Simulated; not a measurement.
**Trilayer PtTeSe: surface electronic structure**

Wanted: the bands by layer, the work function or ionisation potential, and valence spectra of trilayer PtTeSe.

Method: DFT, PBEsol, plane-wave PAW, default files, scalar-relativistic, in the first sound run; inputs show where later runs differ.

### Step 1. Set-up

Symmetry: P3m1, No. 156, trigonal system. Conventional cell: a = 3.908 Å, b = 3.908 Å, c = 5.342 Å, α = 90.00°, β = 90.00°, γ = 120.00°. Pt has 3 Se at 2.59 Å and 3 Te at 2.65 Å nearest. Nearest to Te lie 3 Pt at 2.65 Å. Se has 3 Pt at 2.59 Å nearest. Farther neighbours and most contacts between anions are not listed.

### Step 2. The crystal that the slab is cut from

The crystal itself, as given and without relaxation, is the reference for what the surface changes.

File input.yaml:

```yaml
crystal:
  lattice:
    - [3.9076674072, 0.0, 0.0]
    - [-1.9538337036, 3.3841392442, 0.0]
    - [0.0, 0.0, 5.34241448]
  atoms:
    - { symbol: Pt, position: [0.3333333333, 0.6666666667, 0.99248566] }
    - { symbol: Te, position: [0.0, 0.0, 0.25261467] }
    - { symbol: Se, position: [0.6666666667, 0.3333333333, 0.75489867] }
kpoints:
  mp_grid: { grid: [6, 6, 4] }
scf:
  occupations: { method: fermi_dirac, width: 0.05 }
  n_extra_bands: 4
hamiltonian:
  xc: pbesol
  pseudopotentials: { kind: paw }
output:
  forces: true
  stress: true
```

The run is started by

```sh
dft run input.yaml --threads 4 --pin off --max-ram 14336MiB --backend cpu --events-out ev --progress --plain --runs-dir out
```

Numbers of over 12 decimals in the logs are rounded to 6 here.

The program printed:

```text
scf.n_extra_bands = 4 over 25 filled bands (N_el = 50.0): the run solves 29 bands
Engine: dft, aarch64-unknown-linux-gnu
Pseudopotentials: kind: paw
Pseudopotential: Pt, paw, valence charge 18, recommended cutoff 420 eV (normal), Pt.paw
Pseudopotential: Te, paw, valence charge 16, recommended cutoff 420 eV (normal), Te.paw
Pseudopotential: Se, paw, valence charge 16, recommended cutoff 420 eV (normal), Se.paw
Functional definition: PBEsol
  exchange = pbesol_x
  correlation = pbesol_c
Crystal: 3 atoms, lattice volume = 70.649 Å³
Basis set: ecut = 420 eV, 1397 PW (Γ), exchange–correlation on 54×54×72 points (8 copies of the dense FFT grid, shifted against one another)
Bands: 29, of which v1, the nominal top of the filled ones, is band 25 counted from 1 (24 counted from 0)
Symmetry: 6 space group operations
Space group: P3m1 (ITA 156), of the structure as read, at distance tolerance 4.1e-5 Å
k-points: 24 of 144 (time reversal used)
Non-local potential: Pt, projectors of the file, l = 0: 3, l = 1: 2, l = 2: 2, l = 3: 1
Non-local potential: Te, projectors of the file, l = 0: 2, l = 1: 2, l = 2: 2, l = 3: 2
Non-local potential: Se, projectors of the file, l = 0: 2, l = 1: 2, l = 2: 3, l = 3: 1
PAW form: soft (Blöchl's): semilocal exchange-correlation on the pseudo side does not see the compensation charge
PAW frozen core: Pt, regenerated for the run's functional, and the local potential with it (the file was generated under x = pbe(κ = 0.804, μ = 0.219515), c = pbe(β = 0.066725))
PAW frozen core: Te, regenerated for the run's functional, and the local potential with it (the file was generated under x = pbe(κ = 0.804, μ = 0.219515), c = pbe(β = 0.066725))
PAW frozen core: Se, regenerated for the run's functional, and the local potential with it (the file was generated under x = pbe(κ = 0.804, μ = 0.219515), c = pbe(β = 0.066725))
PAW one-centre angular grid: Pt, 590 points (default); XC on 64 Gauss nodes
PAW one-centre angular grid: Te, 590 points (default); XC on 64 Gauss nodes
PAW one-centre angular grid: Se, 590 points (default); XC on 64 Gauss nodes
Initial density: superposition of atomic densities (neutral atoms: chi_scale 0, normalization atom), corrected by the library's trained network
Initial wavefunctions: pseudopotential atomic-orbital guess
Functional: x = pbesol(κ = 0.804, μ = 0.123457), c = pbesol(β = 0.046)
SCF iter   1: F=—  HF=-24710.694881 eV  |F-HF|=—  |Δ(HF+E_count)|=         —  Δρ=3.86e-3  dr2=1.07e-2  ethr=1.77e-3  ⟨swp⟩=6.2  Hψ=2922  notcnv=0
preconditioner: auto → LDOS  [metal: Δε(μ)=0.109 eV  Ē_g=8.480 eV  σ=0.050 eV  W_gap=0.45  n_scr=22 (ndim 8)  ℏωp=20.7 eV  f_vac=0.031  D(μ)=0.78/eV (n_scr^D=2)  β→1.0]
SCF iter   2: F=—  HF=-24710.695473 eV  |F-HF|=—  |Δ(HF+E_count)|=   5.92e-4  Δρ=3.21e-3  dr2=8.84e-3  ethr=2.13e-5  ⟨swp⟩=2.0  Hψ=1560  notcnv=0
SCF iter   3: F=—  HF=-24710.692643 eV  |F-HF|=—  |Δ(HF+E_count)|=   2.83e-3  Δρ=3.29e-4  dr2=1.10e-4  ethr=1.77e-5  ⟨swp⟩=2.4  Hψ=1345  notcnv=0
SCF iter   4: F=—  HF=-24710.692653 eV  |F-HF|=—  |Δ(HF+E_count)|=   9.87e-6  Δρ=1.23e-4  dr2=2.35e-5  ethr=2.20e-7  ⟨swp⟩=2.0  Hψ=1105  notcnv=0
SCF iter   5: F=—  HF=-24710.692634 eV  |F-HF|=—  |Δ(HF+E_count)|=   1.93e-5  Δρ=2.60e-5  dr2=4.16e-7  ethr=4.70e-8  ⟨swp⟩=2.0  Hψ=917  notcnv=0
SCF iter   6: F=-24710.692634 eV  HF=-24710.692634 eV  |F-HF|=2.06e-9  |Δ(HF+E_count)|=   2.24e-7  Δρ=8.06e-6  dr2=5.25e-8  ethr=2.00e-10  ⟨swp⟩=5.0  Hψ=2551  notcnv=0
SCF 1 converged in 6 iterations: F = -24710.692634 eV  dr2 = 5.25e-8
  greatest PAW one-centre occupation: 1.000 electrons in one spin orbital (limit 2), on the Pt atom at site 0 (counted from 0), in its partial waves of l = 0
SCF converged after 6 iterations
Free energy (F): -24710.692634 eV
Harris-Foulkes:  -24710.692634 eV  (|F-HF|=2.06e-9)
Internal energy: -24710.685740 eV  (E = F + TS)
E sigma→0 (E₀):  -24710.689187 eV
Entropy (-TS):   -0.006894 eV (-2.298 meV/atom)
Fermi energy:    12.465341 eV
--- Per-component energies (eV) ---
  E_band       = -876.271008
  E_kinetic    = 936.683139
  E_local      = -5923.993239  (includes V_loc(G=0)·N_el)
  E_nonlocal   = -697.071636
  E_hartree    = 2884.220203
  E_xc         = -486.999356
  E_vxc        = -504.654249  (∫ρ·V_xc dr)
  E_paw        = -15769.982474  (= ΣΔE_a)
  E_vpaw       = -455.672139  (= ΣTr[D̂ρ^β])
  E_aug_tail   = -0.000589  (compensation charges beyond the density's cutoff)
  E_ewald      = -5655.212035
  E_core_change = 1.670247  (= ΣΔE_core)
  E_smearing   = -0.006894  (= −TS)
  E_closure    = -0.000000  (closes the sum)
  Σ components = -24710.692634   (vs F -24710.692634, Δ=0.00e0)
--- Forces (eV/Å), atoms counted from 1 ---
  atom   1  Pt     0.00000000     0.00000000    -0.08697341
  atom   2  Te    -0.00000000    -0.00000000     0.01898091
  atom   3  Se    -0.00000000     0.00000000     0.06797990
  max |Σ_I F_I| component: 1.26e-5 eV/Å
--- Stress (GPa, compression-positive) ---
       -2.061708       0.000000       0.000000
       -0.000000      -2.061708      -0.000000
        0.000000      -0.000000      -3.107132
  P = ⅓ Tr σ = -2.4102 GPa (-24.102 kbar)
```

Run time: 1.6 s. Hardware: 4 threads of Arm Neoverse V2, shared host; peak memory 0.36 GiB; 4.2 s of CPU time.

This step gave:

| Quantity | Value |
| --- | --- |
| free energy | -24710.6926 eV |
| energy at zero smearing | -24710.6892 eV |
| smearing term TS | 0.006894 eV |
| Fermi energy | 12.47 eV |
| symmetry operations | 6 |
| pressure | -2.410 GPa |

At -2.4 GPa the cell is away from the equilibrium volume of this level: left free, it would shrink.

### Step 3. Relaxing the atoms

System of this step: TePtSe. The cell holds 9 atoms: 3 Te, 3 Pt and 3 Se. Cell: a = 3.908 Å, b = 3.908 Å, c = 28.344 Å, α = 90.0°, β = 90.0°, γ = 120.0°. It derives from TePtSe. How the cell was made: sheets cut from a layered crystal; 3 sheets. Regions: L1, 1 atom (1 Te); L2, 1 atom (1 Pt); L3, 1 atom (1 Se); mid, 1 atom (1 Pt); rest, 5 atoms (2 Te, 2 Se and 1 Pt). Vacuum lies along c.

The cut or typed positions aren't at rest, and spectra shift with geometry, so the relaxation comes first. A dipole correction cancels the field between unlike faces. A dispersion term is on, which sets the spacing of the sheets.

File input.yaml:

```yaml
crystal:
  lattice:
    - [3.907667407, 0.0, 0.0]
    - [-1.953833704, 3.384139244, 0.0]
    - [0.0, 0.0, 28.3438341253]
  atoms:
    - { symbol: Te, position: [0.0, 0.0, 0.735392186] }
    - { symbol: Pt, position: [0.333333333, 0.666666667, 0.686361522] }
    - { symbol: Se, position: [0.666666667, 0.333333333, 0.641579713] }
    - { symbol: Te, position: [0.0, 0.0, 0.546906236] }
    - { symbol: Pt, position: [0.333333333, 0.666666667, 0.497875573] }
    - { symbol: Se, position: [0.666666667, 0.333333333, 0.453093764] }
    - { symbol: Te, position: [0.0, 0.0, 0.358420287] }
    - { symbol: Pt, position: [0.333333333, 0.666666667, 0.309389624] }
    - { symbol: Se, position: [0.666666667, 0.333333333, 0.264607814] }
kpoints:
  mp_grid: { grid: [12, 12, 1] }
scf:
  occupations: { method: fermi_dirac, width: 0.05 }
  n_extra_bands: 9
hamiltonian:
  xc: pbesol
  pseudopotentials: { kind: paw }
  dispersion: d3bj
output:
  forces: true
  write_potential: true
  volumetric_format: []
efield:
  axis: 3
  dipole_correction: true
relax:
  f_tol: 0.03
  max_steps: 45
```

The program printed:

```text
[...]
Crystal: 9 atoms, lattice volume = 374.821 Å³
Basis set: ecut = 420 eV, 7427 PW (Γ), exchange–correlation on 54×54×384 points (8 copies of the dense FFT grid, shifted against one another)
Bands: 84, of which v1, the nominal top of the filled ones, is band 75 counted from 1 (74 counted from 0)
Symmetry: 6 space group operations
[...]
k-points: 19 of 144 (time reversal used)
[...]
SCF iter   1: F=—  HF=-74135.237508 eV  |F-HF|=—  |Δ(HF+E_count)|=         —  Δρ=3.19e-3  dr2=8.46e-2  ethr=1.77e-3  p=0.069 e·Å  D=3.34e-2 V/Å  ΔV_dip=-0.95 eV  dr2_dipole=2.55e-2  V_vac-E_F(+/−)=4.25/5.19 eV  ⟨swp⟩=8.2  Hψ=6554  notcnv=0
efield: sawtooth ramp at fractional position 0.9500 (placed from the atoms, in the widest stretch of the axis that holds none; the zero of the levels goes with the place), width 0.1000; the density the first Hamiltonian is built on has a dipole p = 0.069 e·Å; the dipole correction subtracts the counter field D = 3.34e-2 V/Å, which shifts the + side's vacuum level by -0.95 eV against the − side's; the planar-averaged density in the ramp window peaks in size at 4.3e-5 e/Å³
[...]
SCF iter   2: F=—  HF=-74135.237377 eV  |F-HF|=—  |Δ(HF+E_count)|=   1.31e-4  Δρ=2.91e-3  dr2=6.33e-2  ethr=5.64e-5  p=0.067 e·Å  D=3.24e-2 V/Å  ΔV_dip=-0.92 eV  dr2_dipole=7.87e-3  V_vac-E_F(+/−)=4.22/5.14 eV  ⟨swp⟩=2.5  Hψ=3449  notcnv=0  defer=25
[...]
SCF iter   6: F=-74135.223039 eV  HF=-74135.223054 eV  |F-HF|=1.41e-5  |Δ(HF+E_count)|=   1.27e-6  Δρ=2.45e-5  dr2=1.25e-5  ethr=1.50e-8  p=0.071 e·Å  D=3.44e-2 V/Å  ΔV_dip=-0.97 eV  dr2_dipole=5.98e-6  V_vac-E_F(+/−)=4.21/5.19 eV  ⟨swp⟩=12.0  Hψ=14935  notcnv=0
SCF 1 converged in 6 iterations: F = -74135.223039 eV  dr2 = 1.25e-5
[...]
relax step   1: F+E_penalty+E_count = -74135.22303942 eV  Δ(F+E_penalty+E_count) = +0.000e0 eV  max|allowed force component| = 3.490e-1 eV/Å  Δτ_max = 0.0000 Å  (6 SCF iters, dr2 threshold 2.25e-5 eV, accepted)
[...]
iter 1 solved again at ethr=1.49e-4 eV; its pass at ethr=3.10e-3 eV (dr2=2.23e-1 eV) is discarded
SCF iter   1: F=—  HF=-74135.370456 eV  |F-HF|=—  |Δ(HF+E_count)|=         —  Δρ=1.43e-2  dr2=2.22e-1  ethr=1.49e-4  p=0.071 e·Å  D=3.44e-2 V/Å  ΔV_dip=-0.97 eV  dr2_dipole=6.19e-3  V_vac-E_F(+/−)=4.14/5.11 eV  ⟨swp⟩=1.8  Hψ=6235  notcnv=0  defer=23
efield: sawtooth ramp at fractional position 0.9500 (handed on by an earlier solve), width 0.1000; the density the first Hamiltonian is built on has a dipole p = 0.071 e·Å; the dipole correction subtracts the counter field D = 3.44e-2 V/Å, which shifts the + side's vacuum level by -0.97 eV against the − side's; the planar-averaged density in the ramp window peaks in size at 5.2e-6 e/Å³
[...]
SCF iter   2: F=—  HF=-74135.362667 eV  |F-HF|=—  |Δ(HF+E_count)|=   7.79e-3  Δρ=3.71e-3  dr2=9.73e-2  ethr=1.48e-4  p=0.069 e·Å  D=3.35e-2 V/Å  ΔV_dip=-0.95 eV  dr2_dipole=5.25e-5  V_vac-E_F(+/−)=4.19/5.14 eV  ⟨swp⟩=2.9  Hψ=3113  notcnv=0  defer=23
[...]
SCF iter   7: F=-74135.337938 eV  HF=-74135.337938 eV  |F-HF|=8.42e-8  |Δ(HF+E_count)|=   7.99e-7  Δρ=1.10e-5  dr2=8.04e-7  ethr=5.07e-9  p=0.066 e·Å  D=3.18e-2 V/Å  ΔV_dip=-0.90 eV  dr2_dipole=2.07e-7  V_vac-E_F(+/−)=4.19/5.09 eV  ⟨swp⟩=11.0  Hψ=14206  notcnv=0
SCF 2 converged in 7 iterations: F = -74135.337938 eV  dr2 = 8.04e-7
relax step   2: F+E_penalty+E_count = -74135.33793754 eV  Δ(F+E_penalty+E_count) = -1.149e-1 eV  max|allowed force component| = 7.531e-1 eV/Å  Δτ_max = 0.1944 Å  (7 SCF iters, dr2 threshold 7.61e-6 eV, accepted)
SCF iter   1: F=—  HF=-74135.520385 eV  |F-HF|=—  |Δ(HF+E_count)|=         —  Δρ=1.37e-2  dr2=1.98e-1  ethr=1.66e-3  p=0.066 e·Å  D=3.18e-2 V/Å  ΔV_dip=-0.90 eV  dr2_dipole=6.54e-3  V_vac-E_F(+/−)=4.20/5.10 eV  ⟨swp⟩=5.4  Hψ=4279  notcnv=0  defer=5
[...]
SCF iter   6: F=-74135.483175 eV  HF=-74135.483176 eV  |F-HF|=1.17e-6  |Δ(HF+E_count)|=   1.09e-5  Δρ=2.99e-5  dr2=4.73e-6  ethr=2.36e-8  p=0.069 e·Å  D=3.34e-2 V/Å  ΔV_dip=-0.95 eV  dr2_dipole=2.67e-7  V_vac-E_F(+/−)=4.21/5.15 eV  ⟨swp⟩=12.4  Hψ=15953  notcnv=0
SCF 3 converged in 6 iterations: F = -74135.483175 eV  dr2 = 4.73e-6
relax step   3: F+E_penalty+E_count = -74135.48317463 eV  Δ(F+E_penalty+E_count) = -1.452e-1 eV  max|allowed force component| = 2.026e-1 eV/Å  Δτ_max = 0.1944 Å  (6 SCF iters, dr2 threshold 3.54e-5 eV, accepted)
[...]
relax step   4: F+E_penalty+E_count = -74135.58354914 eV  Δ(F+E_penalty+E_count) = -1.004e-1 eV  max|allowed force component| = 1.373e-1 eV/Å  Δτ_max = 0.1902 Å  (7 SCF iters, dr2 threshold 2.97e-6 eV, accepted)
[...]
relax step   5: F+E_penalty+E_count = -74135.61042140 eV  Δ(F+E_penalty+E_count) = -2.687e-2 eV  max|allowed force component| = 6.999e-2 eV/Å  Δτ_max = 0.1385 Å  (7 SCF iters, dr2 threshold 1.36e-6 eV, accepted)
[...]
relax step   6: F+E_penalty+E_count = -74135.61094662 eV  Δ(F+E_penalty+E_count) = -5.252e-4 eV  max|allowed force component| = 8.141e-3 eV/Å  Δτ_max = 0.0066 Å  (5 SCF iters, dr2 threshold 1.27e-6 eV, accepted)
[...]
SCF iter   3: F=-74135.610947 eV  HF=-74135.610947 eV  |F-HF|=4.96e-9  |Δ(HF+E_count)|=   5.25e-8  Δρ=8.83e-7  dr2=1.34e-8  ethr=6.67e-11  p=0.071 e·Å  D=3.44e-2 V/Å  ΔV_dip=-0.97 eV  dr2_dipole=1.61e-10  V_vac-E_F(+/−)=4.21/5.18 eV  ⟨swp⟩=8.3  Hψ=11693  notcnv=0
SCF 7 converged in 3 iterations: F = -74135.610947 eV  dr2 = 1.34e-8
relax step   7: F+E_penalty+E_count = -74135.61094692 eV  Δ(F+E_penalty+E_count) = -2.970e-7 eV  max|allowed force component| = 8.080e-3 eV/Å  Δτ_max = 0.0000 Å  (3 SCF iters, accepted)
NSCF: frozen V_eff on 19 k-points
the band table was solved once a step of the walk had ended and its energy, with any forces and stress, was formed, with the checks that follow a solve (7328 applications of the Hamiltonian). They found nothing against the state; the energy, forces and stress were not computed again (output.eigenvalues in the input reference)
WARN: The output density's exchange-correlation potential varies sharply where the density is thin. Do not read a vacuum level from v_tot or v_xc, or from such a field of the output density. On a cell that repeats whose density bears no net charge and no dipole along the vacuum's axis use v_es (v_loc + v_h of the components); under efield.dipole_correction with no amplitude use v_es + v_field, which holds any externa [...]
SCF converged after 3 iterations
Free energy (F): -74135.610947 eV
[...]
Internal energy: -74135.587503 eV  (E = F + TS)
E sigma→0 (E₀):  -74135.599225 eV
Entropy (-TS):   -0.023444 eV (-2.605 meV/atom)
Fermi energy:    4.994877 eV
Dipole field:    D = 0.034342 V/Å  (p = 0.071136 e·Å, saw-weighted, corrected)
Work function:   Φ+ = 4.2072 eV   Φ− = 5.1806 eV
Levels:          The Fermi level and band energies are counted from a zero that moves with the ramp; work functions are not
[...]
--- Forces (eV/Å), atoms counted from 1 ---
  atom   1  Te    -0.00000000    -0.00000000    -0.00062605
  atom   2  Pt    -0.00000000    -0.00000000    -0.00125955
  atom   3  Se    -0.00000000     0.00000000     0.00160572
  atom   4  Te    -0.00000000     0.00000000    -0.00202699
  atom   5  Pt    -0.00000000     0.00000000    -0.00531466
  atom   6  Se    -0.00000000     0.00000000     0.00808124
  atom   7  Te    -0.00000000     0.00000000    -0.00376884
  atom   8  Pt    -0.00000000    -0.00000000     0.00308647
  atom   9  Se     0.00000000     0.00000000     0.00023439
  max |Σ_I F_I| component: 1.17e-5 eV/Å
--- Band table (eV; the first three rows and the last of 19) ---
  k-point 0: bands = [... 71 lower, 4.3464, 4.3464, 4.4585, 5.6531, 6.2208, 6.2208, 6.8854, 6.8854, ... 5 higher]
  k-point 1: bands = [... 71 lower, 4.2245, 4.3278, 4.9154, 5.3529, 6.0754, 6.1941, 6.4354, 6.7993, ... 5 higher]
  k-point 2: bands = [... 71 lower, 4.1613, 4.2049, 4.3283, 5.0330, 5.8359, 5.8452, 6.0353, 6.6365, ... 5 higher]
  k-point 18: bands = [... 71 lower, 2.7846, 2.9150, 3.1713, 3.3531, 4.7013, 5.5475, 5.8511, 6.4763, ... 5 higher]
--- Relaxed structure (7 steps of the walk, 7 accepted, 0 SCFs on fresh bases) ---
  F+E_penalty+E_count = -74135.61094692 eV   max|allowed force component| = 8.080e-3 eV/Å
  atoms:
    - { symbol: Te, position: [-5.834723926267989e-18, 0, 0.713656] }
    - { symbol: Pt, position: [0.333333, 0.666667, 0.664805] }
    - { symbol: Se, position: [0.666667, 0.333333, 0.621973] }
    - { symbol: Te, position: [-3.861621527036874e-19, 0, 0.545468] }
    - { symbol: Pt, position: [0.333333, 0.666667, 0.497555] }
    - { symbol: Se, position: [0.666667, 0.333333, 0.454788] }
    - { symbol: Te, position: [5.147822446554821e-18, 0, 0.377598] }
    - { symbol: Pt, position: [0.333333, 0.666667, 0.330667] }
    - { symbol: Se, position: [0.666667, 0.333333, 0.287118] }
```

Wall time 94 s (4 threads); peak memory 1.2 GiB; 6.2 min of CPU time.

The steps of the relaxation:

| step | energy less that of the first step (eV) | largest force component (eV/Å) |
| --- | --- | --- |
| 1 | 0.0000 | 0.3490 |
| 2 | -0.1149 | 0.7531 |
| 3 | -0.2601 | 0.2026 |
| 4 | -0.3605 | 0.1373 |
| 5 | -0.3874 | 0.0700 |
| 6 | -0.3879 | 0.0081 |
| 7 | -0.3879 | 0.0081 |

Forces are held to the 6 operations that the run works with; a distortion that breaks them can't arise in this run.

The atoms that moved most (Å):

```
atom     dx     dy      dz  length
 Se9  0.000  0.000   0.638   0.638
 Te1  0.000  0.000  -0.616   0.616
 Pt2  0.000  0.000  -0.611   0.611
 Pt8  0.000  0.000   0.603   0.603
 Se3  0.000  0.000  -0.556   0.556
 Te7  0.000  0.000   0.544   0.544
 Se6  0.000  0.000   0.048   0.048
 Te4  0.000  0.000  -0.041   0.041
```

Numbers from this step:

| Property | Result |
| --- | --- |
| free energy | -74135.6109 eV |
| energy at zero smearing | -74135.5992 eV |
| smearing term TS | 0.02344 eV |
| Fermi energy | 4.995 eV |
| work function, upper face | 4.207 eV |
| work function, lower face | 5.181 eV |

Moves this large partly reflect the lattice, which isn't this functional's own: the parent crystal stands at -2.4 GPa.

[end of part 1 of 3]

[Logs are printed without paths, hosts, clocks, repeated set-up lines and the standing remarks that a program may print on its own settings, such as how far it seeks lower states.]

[Hosts, paths, dates, database ids (printed as entryN), source tags and the programs' standing remarks are cut or masked in the printed files.]

[Maps of the electrostatic potential energy from the program leave out the sawtooth potential of an applied field or a dipole correction, so their vacuum need not be flat; work functions include it.]
